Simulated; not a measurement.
# WC (Fm-3m): cost and accuracy of phonon frequencies

Wanted: the same phonon run on WC (Fm-3m) at several levels of theory.

Method: DFT PBEsol, scalar-relativistic, plane waves, PAW, in the first sound run; inputs show where later runs differ.

Report form: the programs' logs are mostly left out.

## (1) Set-up

The structure is cubic, space group Fm-3m (No. 225). Conventional cell: a = 4.385 Å, b = 4.385 Å, c = 4.385 Å, α = 90.00°, β = 90.00°, γ = 90.00°. Nearest to W lie 6 C at 2.19 Å. C has 6 W at 2.19 Å nearest. Farther neighbours are not listed.

## (2) Rough relaxation

The start is far from rest, so a relaxation with loose tolerances brings it close first.

File input.yaml:

```yaml
crystal:
  lattice:
    - [0.0, 2.192684, 2.192684]
    - [2.192684, 0.0, 2.192684]
    - [2.192684, 2.192684, 0.0]
  atoms:
    - { symbol: W, position: [0.0, 0.0, 0.0] }
    - { symbol: C, position: [0.5, 0.5, 0.5] }
kpoints:
  mp_grid: { grid: [8, 8, 8] }
hamiltonian:
  xc: pbesol
scf:
  occupations: { method: gaussian, width: 0.1 }
output:
  forces: true
  stress: true
  eigenvalues: true
relax:
  adjacent_minimum: "off"
  f_tol: 0.05
  max_steps: 80
  cell: { stress_tol: 0.5 }
```

Command:

```
dft run input.yaml --threads 4 --pin off --max-ram 7168MiB --backend cpu --events-out ev --progress --plain --runs-dir out
```

It took 1.4 s on 4 threads of Arm Neoverse V2, shared host; peak memory 0.28 GiB.

Relaxation path:

```
step  energy less that of the first step (eV)  largest force component (eV/Å)  pressure (GPa)  volume (Å³)
   1                                   0.0000                          0.0000           -9.79        21.08
   2                                  -0.0148                          0.0000            5.08        20.27
   3                                  -0.0183                          0.0000           -0.22        20.54
  4*                                  -0.0172                          0.0000           -0.27        20.54
```

Relaxation steps marked * repeat the geometry before them on a plane-wave basis chosen anew for their cell, so energy and pressure can jump there.

Forces are held to the 48 operations that the run works with; a distortion that breaks them can't arise in this run.

| conventional cell, symmetrised | before | after | change |
| --- | --- | --- | --- |
| a (Å) | 4.385 | 4.348 | -0.9 % |
| b (Å) | 4.385 | 4.348 | -0.9 % |
| c (Å) | 4.385 | 4.348 | -0.9 % |
| volume (Å³/atom) | 10.54 | 10.27 | -2.6 % |

The relaxed structure:

```xyz
2
Lattice="0.0000 2.1738 2.1738 2.1738 0.0000 2.1738 2.1738 2.1738 0.0000" Properties=species:S:1:pos:R:3 pbc="T T T"
W     0.0000    0.0000    0.0000
C     2.1738    2.1738    2.1738
```

This step gave:

```yaml
pressure: -0.2726 GPa
volume_per_atom: 10.27 Å³
gap_on_the_k_mesh: 0 eV
```

In this step the volume went from 10.54 to 10.27 Å³/atom.

## (3) Bringing the structure to rest

Harmonic phonons are second derivatives at a point where the forces vanish, and they are wanted at zero stress, so atoms and cell are relaxed first.

File input.yaml:

```yaml
crystal:
  lattice:
    - [0.0, 2.1737591709, 2.1737591709]
    - [2.1737591709, 0.0, 2.1737591709]
    - [2.1737591709, 2.1737591709, 0.0]
  atoms:
    - { symbol: W, position: [0.0, 0.0, 0.0] }
    - { symbol: C, position: [0.5, 0.5, 0.5] }
kpoints:
  mp_grid: { grid: [14, 14, 14] }
hamiltonian:
  xc: pbesol
scf:
  occupations: { method: gaussian, width: 0.1 }
output:
  forces: true
  stress: true
  eigenvalues: true
  write_density: true
  write_potential: true
  elf: true
  volumetric_format: npy
relax:
  adjacent_minimum: "off"
  f_tol: 0.005
  max_steps: 80
  cell: { stress_tol: 0.05 }
```

It took 2.9 s on 4 threads; peak memory 0.33 GiB.

Little changed from the start: no atom moved by 0.005 Å and no cell edge by 0.1 %.

Numbers from this step:

```yaml
pressure: -0.004448 GPa
volume_per_atom: 10.26 Å³
```

Electrostatic potential energy in the ac plane of the conventional cell at fractional y = 0.000, with atoms of W and C within 0.2 Å of it. With pseudopotentials it is smooth inside the atoms' cores, unlike the true potential.

Ten even steps from '0' (-54 eV) to '9' (20 eV), each cell a mean:
```
01489620489630
24699966899853
67899999999986
89999987899999
89998644579998
36997411258984
03886200147960
04896300148962
68998532469996
99999866789999
78999998999998
45799988999864
12589843699741
01479600388620
```
Columns run along a (4.3 Å; values clipped at the 3rd and 97th percentile), rows up along c (4.3 Å), edges of the conventional cell, whose origin can differ from the input's. Atoms in or near the plane, at fractional coordinates: W at (0.00, 0.00), W at (0.50, 0.50), C at (0.50, 0.00), C at (0.00, 0.50).

ELF in the ac plane of the conventional cell at fractional y = 0.000, with atoms of W and C within 0.2 Å of it. It is the smooth field of the valence electrons, not physical close to the nuclei.

Ten even steps from '_' (0.12) to '@' (0.73), each cell a mean:
```
--%%**::##@@==::##@@====%%++
%%%%==::**@@@@@@@@%%==::**%%
==--..::==**####**++--..::==
======--::::::--::::::--====
@@@@##==..==**##++--::++%%@@
**%%@@==--%%%%**%%++::**@@##
__**@@====%%--__**##--##@@::
::##@@====%%++--%%**::##@@==
@@@@%%==::**%%%%%%==::**@@@@
##**++--..::====--..::==**##
--::::::--==========--::::::
##++--::++%%@@@@@@##==..==**
**%%++::**@@##**%%@@==--%%%%
__**##--##@@::__**@@====%%--
```
Columns run along a (4.3 Å), rows up along c (4.3 Å), edges of the conventional cell, whose origin can differ from the input's. Atoms in or near the plane, at fractional coordinates: W at (0.00, 0.00), W at (0.50, 0.50), C at (0.50, 0.00), C at (0.00, 0.50).

Valence density in the ac plane of the conventional cell at fractional y = 0.000, with atoms of W and C within 0.2 Å of it. It is the smooth field of the valence electrons, not physical close to the nuclei.

Ten even steps from '_' (0.3 e/Å³) to '@' (5.1 e/Å³), each cell a mean:
```
@@@@==____..::::::..__..**@@
##++..______..::..______--**
::..______________________..
______________..____________
..________..====--..______..
::::____..++@@@@##--____..::
::::..__::##@@%%@@==..__::::
::::..__..**@@@@@@==____..::
::..______--**##++..______..
____________..::..__________
..__________________________
==--..______....________..==
@@##--____..::::::____..++@@
%%@@==..__::::::::..__::##@@
```
Columns run along a (4.3 Å), rows up along c (4.3 Å), edges of the conventional cell, whose origin can differ from the input's. Atoms in or near the plane, at fractional coordinates: W at (0.00, 0.00), W at (0.50, 0.50), C at (0.50, 0.00), C at (0.00, 0.50).

In this step the volume went from 10.27 to 10.26 Å³/atom.

## (4) Tight relaxation

Phonons need a cell at rest on their own settings, so the relaxation is repeated with tight tolerances on forces and stress on the k mesh and occupations of the first response run.

File input.yaml:

```yaml
crystal:
  lattice:
    - [0.0, 2.1727491445, 2.1727491445]
    - [2.1727491445, 0.0, 2.1727491445]
    - [2.1727491445, 2.1727491445, 0.0]
  atoms:
    - { symbol: W, position: [0.0, 0.0, 0.0] }
    - { symbol: C, position: [0.5, 0.5, 0.5] }
kpoints:
  mp_grid: { grid: [16, 16, 16] }
hamiltonian:
  xc: pbesol
scf:
  occupations: { method: methfessel_paxton, width: 0.15 }
output:
  forces: true
  stress: true
  eigenvalues: true
relax:
  adjacent_minimum: "off"
  f_tol: 0.001
  max_steps: 60
  cell: { stress_tol: 0.01 }
```

The job ended after 3.2 s (4 threads; peak memory 0.35 GiB; 11 s of CPU time).

Little changed from the start: no atom moved by 0.005 Å and no cell edge by 0.1 %.

Numbers from this step:

| Quantity | Value |
| --- | --- |
| pressure | 2.11e-4 GPa |

The forces vanish by symmetry and the pressure is 0.000 GPa, within the tolerances set. The cell now holds 10.26 Å³/atom.

## (5) Phonons at this level, level PBEsol, PAW

Phonons at the base level, against which the other rungs are read.

File input.yaml:

```yaml
crystal:
  lattice:
    - [0.0, 2.1726322117, 2.1726322117]
    - [2.1726322117, 0.0, 2.1726322117]
    - [2.1726322117, 2.1726322117, 0.0]
  atoms:
    - { symbol: W, position: [0.0, 0.0, 0.0] }
    - { symbol: C, position: [0.5, 0.5, 0.5] }
kpoints:
  mp_grid: { grid: [16, 16, 16] }
hamiltonian:
  xc: pbesol
scf:
  occupations: { method: methfessel_paxton, width: 0.15 }
output:
  eigenvalues: true
phonons:
  method: dfpt
  qmesh: [2, 2, 2]
  temperatures: { t_max: 1000, t_step: 50 }
  qpath:
    path:
      - [[0.0, 0.0, 0.0], [0.5, 0.0, 0.5], [0.625, 0.25, 0.625]]
      - [[0.375, 0.375, 0.75], [0.0, 0.0, 0.0], [0.5, 0.5, 0.5], [0.5, 0.25, 0.75], [0.5, 0.0, 0.5]]
    npoints: 10
```

Wall time 38 s (4 threads); peak memory 1.1 GiB; 2.4 min of CPU time.

This step gave:

| Quantity | Value |
| --- | --- |
| sum-rule residual before enforcement | 1.25e-4 eV/Å² |
| lowest frequency on the path | -153.9 cm⁻¹ |
| point group | m-3m |
| highest frequency on the path or at a solved wavevector | 690.0 cm⁻¹ |
| highest optical mode at the zone centre (no LO-TO term) | 413.0 cm⁻¹ |
| lowest optical zone-centre mode | 413.0 cm⁻¹ |
| lowest mode on the q mesh (acoustic modes at Γ apart) | -153.9 cm⁻¹ |

Patterns of degenerate modes are one choice out of their space. Modes at Γ, with each element's share of the kinetic energy:

| mode | frequency (cm⁻¹) | symmetry | W % | C % |
| --- | --- | --- | --- | --- |
| 1 | 0.0 | acoustic | 94 | 6 |
| 2 | 0.0 | acoustic | 94 | 6 |
| 3 | 0.0 | acoustic | 94 | 6 |
| 4 | 413.0 | T1u | 6 | 94 |
| 5 | 413.0 | T1u | 6 | 94 |
| 6 | 413.0 | T1u | 6 | 94 |

Displacements in mode 6 (413.0 cm⁻¹), the largest set to 1:
```
W1  -0.07  0.00  0.00
C2   1.00  0.00  0.00
```

Interpolated from a 2×2×2 q mesh, rough between the solved points. The phonon branches at the labelled points (cm⁻¹):

```csv
point,branch 1,branch 2,branch 3,branch 4,branch 5,branch 6
Γ,0,0,0,413,413,413
halfway,52,52,54,517,539,539
X,-154,51,51,536,555,555
halfway,-144,55,70,551,562,570
U,-118,59,97,577,583,603
jump to K,-118,59,97,577,583,603
halfway,34,60,114,538,573,585
Γ,0,0,0,413,413,413
halfway,59,59,109,525,525,566
L,52,52,138,620,620,690
halfway,-43,20,119,598,605,648
W,-91,-91,123,590,590,590
halfway,-135,-16,97,561,572,575
X,-154,51,51,536,555,555
```

Acoustic zeros apart, the lowest mode solved is imaginary, 153.9i cm⁻¹, so the energy falls along it.

## (6) Relaxation at the next level

LDA is the simplest rung. It overbinds, so a smaller cell is to be expected. The cell is relaxed at this level first, starting from the base cell; the level goes from PBEsol, PAW to LDA, PAW.

This step: DFT LDA, scalar-relativistic, plane waves, PAW.

input.yaml, the sections that differ from step 5:

```yaml
hamiltonian:
  xc: lda
output:
  forces: true
  stress: true
  eigenvalues: true
relax:
  adjacent_minimum: "off"
  f_tol: 0.001
  max_steps: 60
  cell: { stress_tol: 0.01 }
# crystal, kpoints, scf: as in step 5
# phonons: removed
```

It took 5.5 s on 4 threads; peak memory 0.35 GiB.

Relaxation path:

```csv
step,energy less that of the first step (eV),largest force component (eV/Å),pressure (GPa),volume (Å³)
1,0.0000,0.0000,-6.19,20.51
2,-0.0062,0.0000,2.82,20.06
3,-0.0070,0.0000,-0.07,20.20
4,-0.0070,0.0000,0.00,20.19
5*,-0.0063,0.0000,-0.04,20.19
6,-0.0063,0.0000,0.00,20.19
7*,-0.0063,0.0000,0.00,20.19
```

Relaxation steps marked * repeat the geometry before them on a plane-wave basis chosen anew for their cell, so energy and pressure can jump there.

The run keeps the 48 symmetry operations that it works with, so distortions that break them were not tested.

| conventional cell, symmetrised | before | after | change |
| --- | --- | --- | --- |
| a (Å) | 4.345 | 4.322 | -0.5 % |
| b (Å) | 4.345 | 4.322 | -0.5 % |
| c (Å) | 4.345 | 4.322 | -0.5 % |
| volume (Å³/atom) | 10.26 | 10.09 | -1.6 % |

The relaxed structure:

```cif
data_structure
_symmetry_space_group_name_H-M 'P 1'
_symmetry_Int_Tables_number 1
_cell_length_a 3.0564
_cell_length_b 3.0564
_cell_length_c 3.0564
_cell_angle_alpha 60.000
_cell_angle_beta 60.000
_cell_angle_gamma 60.000
_cell_volume 20.19
loop_
_atom_site_label
_atom_site_type_symbol
_atom_site_fract_x
_atom_site_fract_y
_atom_site_fract_z
_atom_site_occupancy
W1 W 0.00000 0.00000 0.00000 1
C2 C 0.50000 0.50000 0.50000 1
```

Numbers from this step:

- pressure: -8.74e-6 GPa
- volume per atom: 10.09 Å³

The volume is 10.09 Å³/atom, -1.6 % against the base level.

The cell shrank by 1.6 % in volume.

## (7) Phonons at this level, level LDA, PAW

Phonons at this level's own cell.

File input.yaml:

```yaml
crystal:
  lattice:
    - [0.0, 2.1612309207, 2.1612309207]
    - [2.1612309207, 0.0, 2.1612309207]
    - [2.1612309207, 2.1612309207, 0.0]
  atoms:
    - { symbol: W, position: [0.0, 0.0, 0.0] }
    - { symbol: C, position: [0.5, 0.5, 0.5] }
kpoints:
  mp_grid: { grid: [16, 16, 16] }
hamiltonian:
  xc: lda
scf:
  occupations: { method: methfessel_paxton, width: 0.15 }
output:
  eigenvalues: true
phonons:
  method: dfpt
  qmesh: [2, 2, 2]
  temperatures: { t_max: 1000, t_step: 50 }
  qpath:
    path:
      - [[0.0, 0.0, 0.0], [0.5, 0.0, 0.5], [0.625, 0.25, 0.625]]
      - [[0.375, 0.375, 0.75], [0.0, 0.0, 0.0], [0.5, 0.5, 0.5], [0.5, 0.25, 0.75], [0.5, 0.0, 0.5]]
    npoints: 10
```

Elapsed: 38 s, on 4 threads; peak memory 1.1 GiB.

Numbers from this step:

```yaml
sum_rule_residual_before_enforcement: 6.34e-5 eV/Å²
lowest_frequency_on_the_path: -156.2 cm⁻¹
highest_frequency_on_the_path_or_at_a_solved_wavevector: 700.4 cm⁻¹
highest_optical_mode_at_the_zone_centre_no_lo_to_term: 421.8 cm⁻¹
lowest_optical_zone_centre_mode: 421.8 cm⁻¹
lowest_mode_on_the_q_mesh_acoustic_modes_at_gamma_apart: -156.2 cm⁻¹
```

The highest optical mode at the zone centre (no LO-TO term) is 421.8 cm⁻¹, +8.8 cm⁻¹ against the base run, at a volume -1.6 % from the base. Acoustic zeros apart, the lowest mode solved is imaginary, 156.2i cm⁻¹, so the energy falls along it.

## (8) Summary of results

| Item | Value |
| --- | --- |
| highest optical mode at the zone centre (no LO-TO term), PBEsol, PAW | 413 cm⁻¹ |
| highest optical mode at the zone centre (no LO-TO term), LDA, PAW | 422 cm⁻¹ |

In words: Across the rungs the highest optical mode at the zone centre (no LO-TO term) spans 413 cm⁻¹ (PBEsol, PAW) to 422 cm⁻¹ (LDA, PAW), a spread of 2.1 % of the base value, while the cell spans 10.09 (LDA, PAW) to 10.26 Å³/atom (PBEsol, PAW). The structure has imaginary modes at every level. The phonon runs cost from 2.4 min (LDA, PAW) to 2.4 min (PBEsol, PAW) of CPU time. With no gap, or one that is small against the smearing, the frequencies hang on the k mesh and the smearing, most of all near Kohn anomalies. Spin-orbit coupling is left out, which can matter for the heavy elements here. These are harmonic frequencies at zero temperature: anharmonic shifts, linewidths and thermal expansion are left out.

[Logs are printed without paths, hosts, clocks, repeated set-up lines and the standing remarks that a program may print on its own settings, such as how far it seeks lower states.]

[Hosts, paths, dates, database ids (printed as entryN), source tags and the programs' standing remarks are cut or masked in the printed files.]
